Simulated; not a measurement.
**Collinear magnetic orders of NdPd3**

Wanted: the moments of NdPd3 and the energy of each order that was tried.

Calculated with an electronic-structure code; r²SCAN with U = 3 eV on Nd f; plane-wave spin-polarised DFT, collinear, default PAW files, self-consistent single point.

In doubt: a part-filled 4f shell, where there is one, can sit in one of many states, so energies may not be the lowest and differences between runs may mislead.

**1. The starting structure**

It takes space group Pm-3m (No. 221, cubic). The conventional cell has a = 4.125 Å, b = 4.125 Å, c = 4.125 Å, α = 90.00°, β = 90.00°, γ = 90.00°. Nearest to Nd lie 12 Pd at 2.92 Å. Pd has 4 Nd at 2.92 Å and 8 Pd at 2.92 Å nearest. Farther neighbours are not listed.

**2. Run 1 (ferro +)**

The first start has every moment pointing the same way.

File input.yaml:

```yaml
crystal:
  lattice:
    - [4.125, 0.0, 0.0]
    - [0.0, 4.125, 0.0]
    - [0.0, 0.0, 4.125]
  atoms:
    - { symbol: Nd, position: [0.0, 0.0, 0.0], spin: 3.0 }
    - { symbol: Pd, position: [0.0, 0.5, 0.5] }
    - { symbol: Pd, position: [0.5, 0.0, 0.5] }
    - { symbol: Pd, position: [0.5, 0.5, 0.0] }
magnetization:
  spin_polarized: true
kpoints:
  mp_grid: { grid: [8, 8, 8] }
hamiltonian:
  xc: r2scan
  hubbard: { sites: [{ species: Nd, l: f, u_eff: 3.0 }] }
scf:
  occupations: { method: fermi_dirac, width: 0.05 }
  lower_state_search: "off"
checkpoint:
  write: ground.run
  compress: false
  write_wavefunctions: false
  write_every: 100000
```

Started as:

```
> dft run input.yaml --threads 2 --pin off --max-ram 5120MiB --backend cpu --events-out ev --progress --plain --runs-dir out
```

Numbers of over 12 decimals in the logs are rounded to 6 here.

The program printed:

```text
Nd: projections on atomic orbitals take those of the free atom [Kr 4d10] 4f4 5s2 5p6 5d0 6s2, of charge +0.00 (hamiltonian.pseudopotentials.projection_atoms); the dataset's partial waves leave at most 1.1e-3 of an orbital's norm unspanned inside its sphere
Pd: projections on atomic orbitals take those of the free atom [Ar 3d10] 4s2 4p6 4d10, of charge +0.00 (hamiltonian.pseudopotentials.projection_atoms); the dataset's partial waves leave at most 1.0e-5 of an orbital's norm unspanned inside its sphere
Engine: dft, aarch64-unknown-linux-gnu
Pseudopotentials: kind: paw
Pseudopotential: Nd, paw, valence charge 14, recommended cutoff 500 eV (meta_gga), Nd.paw
Pseudopotential: Pd, paw, valence charge 18, recommended cutoff 500 eV (meta_gga), Pd.paw
Functional definition: r2SCAN
  parameter k0 = 0.174
  parameter k1 = 0.065
  parameter a1 = 4.9479
  exchange = r2scan_x(k0 = k0, k1 = k1, a1 = a1)
  correlation = r2scan_c
Crystal: 4 atoms, lattice volume = 70.189 Å³
Basis set: ecut = 500 eV, 1791 PW (Γ), exchange–correlation on 128×128×128 points (64 copies of the dense FFT grid, shifted against one another)
Bands: 43, of which v1, the nominal top of the filled ones, is band 34 counted from 1 (33 counted from 0)
Symmetry: 48 space group operations
Space group: Pm-3m (ITA 221), of the structure as read, at distance tolerance 4.1e-5 Å
Magnetic group: BNS 221.92 (UNI 1594), of the structure as read, at distance tolerance 4.1e-5 Å
k-points: 35 of 512
Non-local potential: Nd, projectors of the file, l = 0: 3, l = 1: 2, l = 2: 2, l = 3: 3
Non-local potential: Pd, projectors of the file, l = 0: 2, l = 1: 2, l = 2: 2, l = 3: 1
PAW form: soft (Blöchl's): semilocal exchange-correlation on the pseudo side does not see the compensation charge
PAW frozen core: Nd, regenerated for the run's functional (the file was generated under x = pbe(κ = 0.804, μ = 0.219515), c = pbe(β = 0.066725))
PAW frozen core: Pd, regenerated for the run's functional (the file was generated under x = pbe(κ = 0.804, μ = 0.219515), c = pbe(β = 0.066725))
PAW one-centre angular grid: Nd, 2702 points (default); XC on 224 Gauss nodes
PAW one-centre angular grid: Pd, 590 points (default); XC on 160 Gauss nodes
Initial density: superposition of atomic densities (chi_scale 0.1, normalization cell, long waves kept (reshape's long-wave potential 0.00 eV rms))
Starting moments: Σ|m| = 3 μB on 1 of 4 sites
Initial wavefunctions: pseudopotential atomic-orbital guess
Functional: x = r2scan, c = r2scan; τ floored in thin density (d = 2e-4 eV/Å³)
SCF iter   1: F=-27047.211427 eV  HF=-28336.206743 eV  |F-HF|=1.29e3  |Δ(HF+E_count)|=         —  Δρ=5.44e-1 (↑5.37e-1 ↓5.44e-1)  dr2=1.28e3  dr2_τ=3.77e0  dr2_m=7.47e-1  M=1.866 μB ∫|m|=1.875 μB  β_m=0.30  ethr=3.10e-3  ⟨swp⟩=5.7  Hψ=10173  notcnv=0
preconditioner: auto → Kerker (q_TF=auto, 2.714 Å⁻¹)  [metal: Δε(μ)=0.006 eV  Ē_g=6.370 eV  σ=0.050 eV  W_gap=0.03  n_scr=26 (ndim 8)  ℏωp=28.7 eV  f_vac=0.000  D(μ)=11.78/eV (n_scr^D=202)]
spin=Collinear: Kerker preconditioning applied to the charge; magnetization (m = ρ↑ − ρ↓) channel mixes plain (no charge-response kernel on spin).
SCF iter   2: F=-28140.882534 eV  HF=-28376.571811 eV  |F-HF|=2.36e2  |Δ(HF+E_count)|=    4.04e1  Δρ=3.01e-1 (↑3.01e-1 ↓2.29e-1)  dr2=2.26e2  dr2_τ=5.91e0  dr2_m=1.23e0  M=0.543 μB ∫|m|=0.569 μB  β_m=0.30  ethr=3.10e-3  ⟨swp⟩=9.8  Hψ=11210  notcnv=0  defer=60  κ⁻¹=1.0e0(r=1)
SCF iter   3: F=-28186.772473 eV  HF=-28337.661550 eV  |F-HF|=1.51e2  |Δ(HF+E_count)|=    3.89e1  Δρ=2.41e-1 (↑2.41e-1 ↓1.91e-1)  dr2=1.46e2  dr2_τ=2.14e-1  dr2_m=6.36e-1  M=0.513 μB ∫|m|=0.526 μB  β_m=0.30  ethr=3.10e-3  ⟨swp⟩=6.3  Hψ=8700  notcnv=0  defer=165  κ⁻¹=1.5e-4(r=2)
SCF iter   4: F=-27173.226779 eV  HF=-28316.172214 eV  |F-HF|=1.14e3  |Δ(HF+E_count)|=    2.15e1  Δρ=5.44e-1 (↑5.44e-1 ↓5.12e-1)  dr2=1.05e3  dr2_τ=2.97e0  dr2_m=3.35e-1  M=1.135 μB ∫|m|=1.138 μB  β_m=0.30  ethr=3.10e-3  ⟨swp⟩=5.2  Hψ=10230  notcnv=0  defer=170  κ⁻¹=8.6e-5(r=3)
SCF iter   5: F=-28227.164439 eV  HF=-28302.033382 eV  |F-HF|=7.49e1  |Δ(HF+E_count)|=    1.41e1  Δρ=1.61e-1 (↑1.61e-1 ↓1.43e-1)  dr2=7.48e1  dr2_τ=2.36e0  dr2_m=1.14e-1  M=0.615 μB ∫|m|=0.619 μB  β_m=0.30  ethr=3.10e-3  ⟨swp⟩=5.0  Hψ=7285  notcnv=0  defer=35  κ⁻¹=2.2e-6(r=4)
SCF iter   6: F=-28288.807856 eV  HF=-28300.070563 eV  |F-HF|=1.13e1  |Δ(HF+E_count)|=    1.96e0  Δρ=1.30e-1 (↑3.82e-2 ↓1.30e-1)  dr2=1.18e1  dr2_τ=6.59e-2  dr2_m=3.86e0  M=2.152 μB ∫|m|=2.162 μB  β_m=1.00  ethr=3.10e-3  ⟨swp⟩=3.9  Hψ=6664  notcnv=0  defer=45  κ⁻¹=1.8e-6(r=5)
SCF iter   7: F=-28169.116052 eV  HF=-28302.159926 eV  |F-HF|=1.33e2  |Δ(HF+E_count)|=    2.09e0  Δρ=4.09e-1 (↑4.09e-1 ↓5.02e-2)  dr2=1.33e2  dr2_τ=3.77e-1  dr2_m=2.92e1  M=6.215 μB ∫|m|=6.272 μB  β_m=1.00  ethr=3.10e-3  ⟨swp⟩=3.8  Hψ=7151  notcnv=0  defer=1  κ⁻¹=1.7e-6(r=6)
SCF iter   8: F=-28135.975007 eV  HF=-28307.705235 eV  |F-HF|=1.72e2  |Δ(HF+E_count)|=    5.55e0  Δρ=4.15e-1 (↑4.15e-1 ↓6.44e-2)  dr2=1.66e2  dr2_τ=1.55e-1  dr2_m=2.54e1  M=6.852 μB ∫|m|=7.147 μB  β_m=1.00  ethr=3.10e-3  ⟨swp⟩=2.7  Hψ=5997  notcnv=0  defer=4  κ⁻¹=1.3e-6(r=7)
SCF iter   9: F=-28137.397819 eV  HF=-28309.660872 eV  |F-HF|=1.72e2  |Δ(HF+E_count)|=    1.96e0  Δρ=4.01e-1 (↑4.01e-1 ↓7.12e-2)  dr2=1.63e2  dr2_τ=2.14e-1  dr2_m=2.26e1  M=6.829 μB ∫|m|=7.303 μB  β_m=1.00  ethr=3.10e-3  ⟨swp⟩=2.4  Hψ=5800  notcnv=0  defer=23  κ⁻¹=7.6e-9(r=8)
SCF iter  10: F=-28271.881234 eV  HF=-28297.571592 eV  |F-HF|=2.57e1  |Δ(HF+E_count)|=    1.21e1  Δρ=1.74e-1 (↑1.74e-1 ↓4.41e-2)  dr2=2.99e1  dr2_τ=2.43e-1  dr2_m=4.29e0  M=4.697 μB ∫|m|=5.746 μB  β_m=1.00  ethr=3.10e-3  ⟨swp⟩=4.0  Hψ=7989  notcnv=0  defer=187  κ⁻¹=3.2e-8(r=8)
[...]
spin-set hold released at iteration 11 (site moments contracting): the magnetisation degrees of freedom join the quasi-Newton model from the next iteration; the mixer history was flushed
[...]
SCF iter  17: F=-28304.215748 eV  HF=-28304.215850 eV  |F-HF|=1.02e-4  |Δ(HF+E_count)|=   6.93e-4  Δρ=4.51e-4 (↑4.51e-4 ↓4.45e-4)  dr2=5.84e-4  dr2_τ=1.06e-5  dr2_m=2.40e-6  M=3.100 μB ∫|m|=3.308 μB  β_m=1.20  ethr=3.12e-6  ⟨swp⟩=2.1  Hψ=4144  notcnv=0  defer=142  κ⁻¹=1.4e-4(r=6)
SCF iter  18: F=-28304.216031 eV  HF=-28304.215989 eV  |F-HF|=4.18e-5  |Δ(HF+E_count)|=   1.39e-4  Δρ=2.81e-4 (↑2.81e-4 ↓2.63e-4)  dr2=1.41e-4  dr2_τ=1.97e-6  dr2_m=7.83e-7  M=3.103 μB ∫|m|=3.311 μB  β_m=1.20  ethr=8.58e-7  ⟨swp⟩=2.0  Hψ=5109  notcnv=0  defer=142  κ⁻¹=8.7e-6(r=7)
SCF iter  19: F=-28304.216070 eV  HF=-28304.216057 eV  |F-HF|=1.26e-5  |Δ(HF+E_count)|=   6.81e-5  Δρ=1.30e-4 (↑1.22e-4 ↓1.30e-4)  dr2=3.01e-5  dr2_τ=3.35e-7  dr2_m=2.94e-7  M=3.104 μB ∫|m|=3.313 μB  β_m=1.20  ethr=2.08e-7  ⟨swp⟩=2.0  Hψ=5077  notcnv=0  defer=142  κ⁻¹=4.7e-6(r=8)
SCF iter  20: F=-28304.216079 eV  HF=-28304.216084 eV  |F-HF|=5.50e-6  |Δ(HF+E_count)|=   2.70e-5  Δρ=9.16e-5 (↑9.16e-5 ↓4.66e-5)  dr2=7.62e-6  dr2_τ=7.97e-8  dr2_m=9.49e-7  M=3.106 μB ∫|m|=3.314 μB  β_m=1.20  ethr=4.43e-8  ⟨swp⟩=2.0  Hψ=4378  notcnv=0  defer=142  κ⁻¹=2.0e-6(r=8)
SCF iter  21: F=-28304.216082 eV  HF=-28304.216081 eV  |F-HF|=1.09e-6  |Δ(HF+E_count)|=   3.16e-6  Δρ=3.90e-5 (↑3.90e-5 ↓2.66e-5)  dr2=1.89e-6  dr2_τ=2.58e-8  dr2_m=1.69e-7  M=3.106 μB ∫|m|=3.315 μB  β_m=1.20  ethr=1.12e-8  ⟨swp⟩=2.0  Hψ=4218  notcnv=0  defer=142  κ⁻¹=9.1e-7(r=8)
SCF iter  22: F=-28304.216083 eV  HF=-28304.216083 eV  |F-HF|=5.99e-7  |Δ(HF+E_count)|=   1.54e-6  Δρ=1.91e-5 (↑1.91e-5 ↓1.76e-5)  dr2=5.45e-7  dr2_τ=8.17e-9  dr2_m=9.15e-9  M=3.106 μB ∫|m|=3.315 μB  β_m=1.20  ethr=2.78e-9  ⟨swp⟩=2.0  Hψ=4380  notcnv=0  defer=142  κ⁻¹=3.0e-6(r=8)
SCF iter  23: F=-28304.216083 eV  HF=-28304.216083 eV  |F-HF|=3.34e-7  |Δ(HF+E_count)|=   5.62e-7  Δρ=1.19e-5 (↑1.19e-5 ↓9.77e-6)  dr2=2.23e-7  dr2_τ=2.64e-9  dr2_m=5.54e-9  M=3.106 μB ∫|m|=3.315 μB  β_m=1.20  ethr=8.02e-10  ⟨swp⟩=2.0  Hψ=4360  notcnv=0  defer=142  κ⁻¹=6.3e-6(r=8)
SCF iter  24: F=-28304.216083 eV  HF=-28304.216084 eV  |F-HF|=1.44e-7  |Δ(HF+E_count)|=   5.21e-7  Δρ=1.03e-5 (↑1.03e-5 ↓4.58e-6)  dr2=1.14e-7  dr2_τ=5.12e-10  dr2_m=1.17e-8  M=3.106 μB ∫|m|=3.314 μB  β_m=1.20  ethr=1.47e-10  ⟨swp⟩=9.0  Hψ=11422  notcnv=0  κ⁻¹=4.6e-6(r=8)
SCF iter  25: F=-28304.216083 eV  HF=-28304.216083 eV  |F-HF|=8.75e-9  |Δ(HF+E_count)|=   8.78e-8  Δρ=3.29e-6 (↑3.29e-6 ↓3.03e-6)  dr2=2.34e-8  dr2_τ=2.42e-10  dr2_m=4.97e-10  M=3.106 μB ∫|m|=3.314 μB  β_m=1.20  ethr=1.47e-10  ⟨swp⟩=2.2  Hψ=4809  notcnv=0  κ⁻¹=7.3e-6(r=8)
SCF iter  26: F=-28304.216084 eV  HF=-28304.216084 eV  |F-HF|=1.64e-8  |Δ(HF+E_count)|=   2.25e-8  Δρ=2.81e-6 (↑2.81e-6 ↓1.47e-6)  dr2=8.49e-9  dr2_τ=8.32e-11  dr2_m=7.12e-10  M=3.106 μB ∫|m|=3.314 μB  ethr=3.44e-11  ⟨swp⟩=3.0  Hψ=6858  notcnv=0
SCF 1 converged in 26 iterations: F = -28304.216084 eV  dr2 = 8.49e-9
  greatest PAW one-centre occupation: 1.003 electrons in one spin orbital (limit 2), on the Pd atom at site 2 (counted from 0), in its partial waves of l = 0
this state was not tested for a lower state beside it, because the mixer in use, unlike msr1, does not test its closes by its own steps (another_mixer; see scf.mixing.algorithm and scf.lower_state_search)
SCF converged after 26 iterations
Magnetization: 3.1062 μB (35.5531 up, 32.4469 down)
Absolute magnetization: 3.3144 μB (∫|ρ↑−ρ↓|, with the PAW one-centre terms)
Spin contamination: 0.0295 ħ² per cell (⟨S²⟩ above its minimum at these occupations)
Per-site moments (μB) at R_I (Å): [(3.053565, 1.203186), (-0.028684, 1.203186), (-0.028684, 1.203186), (-0.028684, 1.203186)]
Free energy (F): -28304.216084 eV
Harris-Foulkes:  -28304.216084 eV  (|F-HF|=1.64e-8)
Internal energy: -28304.204092 eV  (E = F + TS)
E sigma→0 (E₀):  -28304.210088 eV
Entropy (-TS):   -0.011992 eV (-2.998 meV/atom)
Fermi energy:    18.308576 eV
--- Per-component energies (eV) ---
  E_band       = -476.646123
  E_kinetic    = 1920.246039
  E_local      = -6438.909136  (includes V_loc(G=0)·N_el)
  E_nonlocal   = 693.123919
  E_hartree    = 2662.385423
  E_xc         = -704.177958
  E_vxc        = -976.967327  (∫ρ·V_xc dr)
  E_hubbard    = 0.403921  (on-site DFT+U / exact-exchange correction)
  E_vhub       = -4.058265  (the Hubbard potential's part of the band-sum identity)
  E_paw        = -17137.978444  (= ΣΔE_a)
  E_vpaw       = -1061.381103  (= ΣTr[D̂ρ^β])
  E_aug_tail   = 0.000331  (compensation charges beyond the density's cutoff)
  E_vtau       = 66.527732  (kinetic-family band-sum trace: ∫τ·v_τ [+ j·A + Jᵃ·Aᵃ] dr)
  E_ewald      = -9298.082997
  E_core_change = -1.215191  (= ΣΔE_core)
  E_smearing   = -0.011992  (= −TS)
  E_closure    = -0.000000  (closes the sum)
  Σ components = -28304.216084   (vs F -28304.216084, Δ=0.00e0)
Occupation matrices written to <dir>
```

Run time: 35 s. Hardware: 2 threads of Arm Neoverse V2, shared host; peak memory 0.65 GiB; 68 s of CPU time.

The column dr2 measures how far the density is from self-consistency, as an energy; F and HF (Harris–Foulkes) agree once it is small.

Site moment by atom:

```tsv
atom	site moment (μB)
Nd1	3.05
Pd2	-0.03
Pd3	-0.03
Pd4	-0.03
```

The run ends ferromagnetic, with moments up to 3.05 μB.

**3. Run 2 (antiferro q=(1/2,1/2,1/2) +−)**

Wavevectors q are in fractions of the reciprocal vectors of the first cell as typed.

Now an order with opposed moments, at the same cutoff and smearing.

This order needs a doubled cell of 8 atoms.

input.yaml, the sections that differ from step 2:

```yaml
crystal:
  lattice:
    - [8.25, 0.0, 0.0]
    - [4.125, 4.125, 0.0]
    - [4.125, 0.0, 4.125]
  atoms:
    - { symbol: Nd, position: [0.0, 0.0, 0.0], spin: 3.0 }
    - { symbol: Nd, position: [0.5, 0.0, 0.0], spin: -3.0 }
    - { symbol: Pd, position: [0.5, 0.5, 0.5] }
    - { symbol: Pd, position: [0.0, 0.5, 0.5] }
    - { symbol: Pd, position: [0.0, 0.0, 0.5] }
    - { symbol: Pd, position: [0.5, 0.0, 0.5] }
    - { symbol: Pd, position: [0.0, 0.5, 0.0] }
    - { symbol: Pd, position: [0.5, 0.5, 0.0] }
kpoints:
  mp_grid: { grid: [4, 8, 8] }
# magnetization, hamiltonian, scf, checkpoint: as in step 2
```

The program printed:

```text
[...]
Crystal: 8 atoms, lattice volume = 140.379 Å³
Basis set: ecut = 500 eV, 3527 PW (Γ), exchange–correlation on 256×180×180 points (64 copies of the dense FFT grid, shifted against one another)
Bands: 86, of which v1, the nominal top of the filled ones, is band 68 counted from 1 (67 counted from 0)
Symmetry: 48 space group operations
[...]
k-points: 19 of 256
[...]
Starting moments: Σ|m| = 6 μB on 2 of 8 sites
Starting magnetic order: antiferromagnet; a translation exchanges its spin sublattices: spin-degenerate at every k-point
[...]
SCF iter   1: F=-54100.484067 eV  HF=-56672.456368 eV  |F-HF|=2.57e3  |Δ(HF+E_count)|=         —  Δρ=5.40e-1 (↑5.40e-1 ↓5.40e-1)  dr2=2.55e3  dr2_τ=7.51e0  dr2_m=1.48e0  M=0.000 μB ∫|m|=3.219 μB  β_m=0.30  ethr=3.10e-3  ⟨swp⟩=5.6  Hψ=5536  notcnv=0  defer=19
[...]
SCF iter  25: F=-56608.434169 eV  HF=-56608.434169 eV  |F-HF|=5.45e-9  |Δ(HF+E_count)|=   8.65e-8  Δρ=1.83e-6 (↑1.83e-6 ↓1.83e-6)  dr2=9.70e-9  dr2_τ=2.84e-10  dr2_m=7.38e-10  M=0.000 μB ∫|m|=6.455 μB  ethr=7.35e-11  ⟨swp⟩=10.6  Hψ=6636  notcnv=0
SCF 1 converged in 25 iterations: F = -56608.434169 eV  dr2 = 9.70e-9
[...]
SCF converged after 25 iterations
Magnetization: 0.0000 μB (68.0000 up, 68.0000 down)
Absolute magnetization: 6.4479 μB (∫|ρ↑−ρ↓|, with the PAW one-centre terms)
[...]
Per-site moments (μB) at R_I (Å): [(3.052058, 1.203186), (-3.052058, 1.203186), (-6.758669254473648e-17, 1.203186), (6.758669254473648e-17, 1.203186), (1.949596430432301e-16, 1.203186), (-1.949596430432301e-16, 1.203186), (1.2041230504156648e-15, 1.203186), (-1.2041230504156648e-15, 1.203186)]
Free energy (F): -56608.434169 eV
[...]
Internal energy: -56608.409210 eV  (E = F + TS)
E sigma→0 (E₀):  -56608.421689 eV
Entropy (-TS):   -0.024960 eV (-3.120 meV/atom)
Fermi energy:    18.275942 eV
[...]
Occupation matrices written to <dir>
```

Wall time 56 s (2 threads); peak memory 1.3 GiB.

(Part 1 of 2 ends here.)

[Logs and program files are shortened in this print: banners, set-up blocks, solver, clock and traceback lines can be left out without a mark of their own.]

[Logs are printed without paths, hosts, clocks, repeated set-up lines and the standing remarks that a program may print on its own settings, such as how far it seeks lower states.]

[Hosts, paths, dates, database ids (printed as entryN), source tags and the programs' standing remarks are cut or masked in the printed files.]

[Where a cell is said to come from a database of computed structures, the database is the Materials Project.]
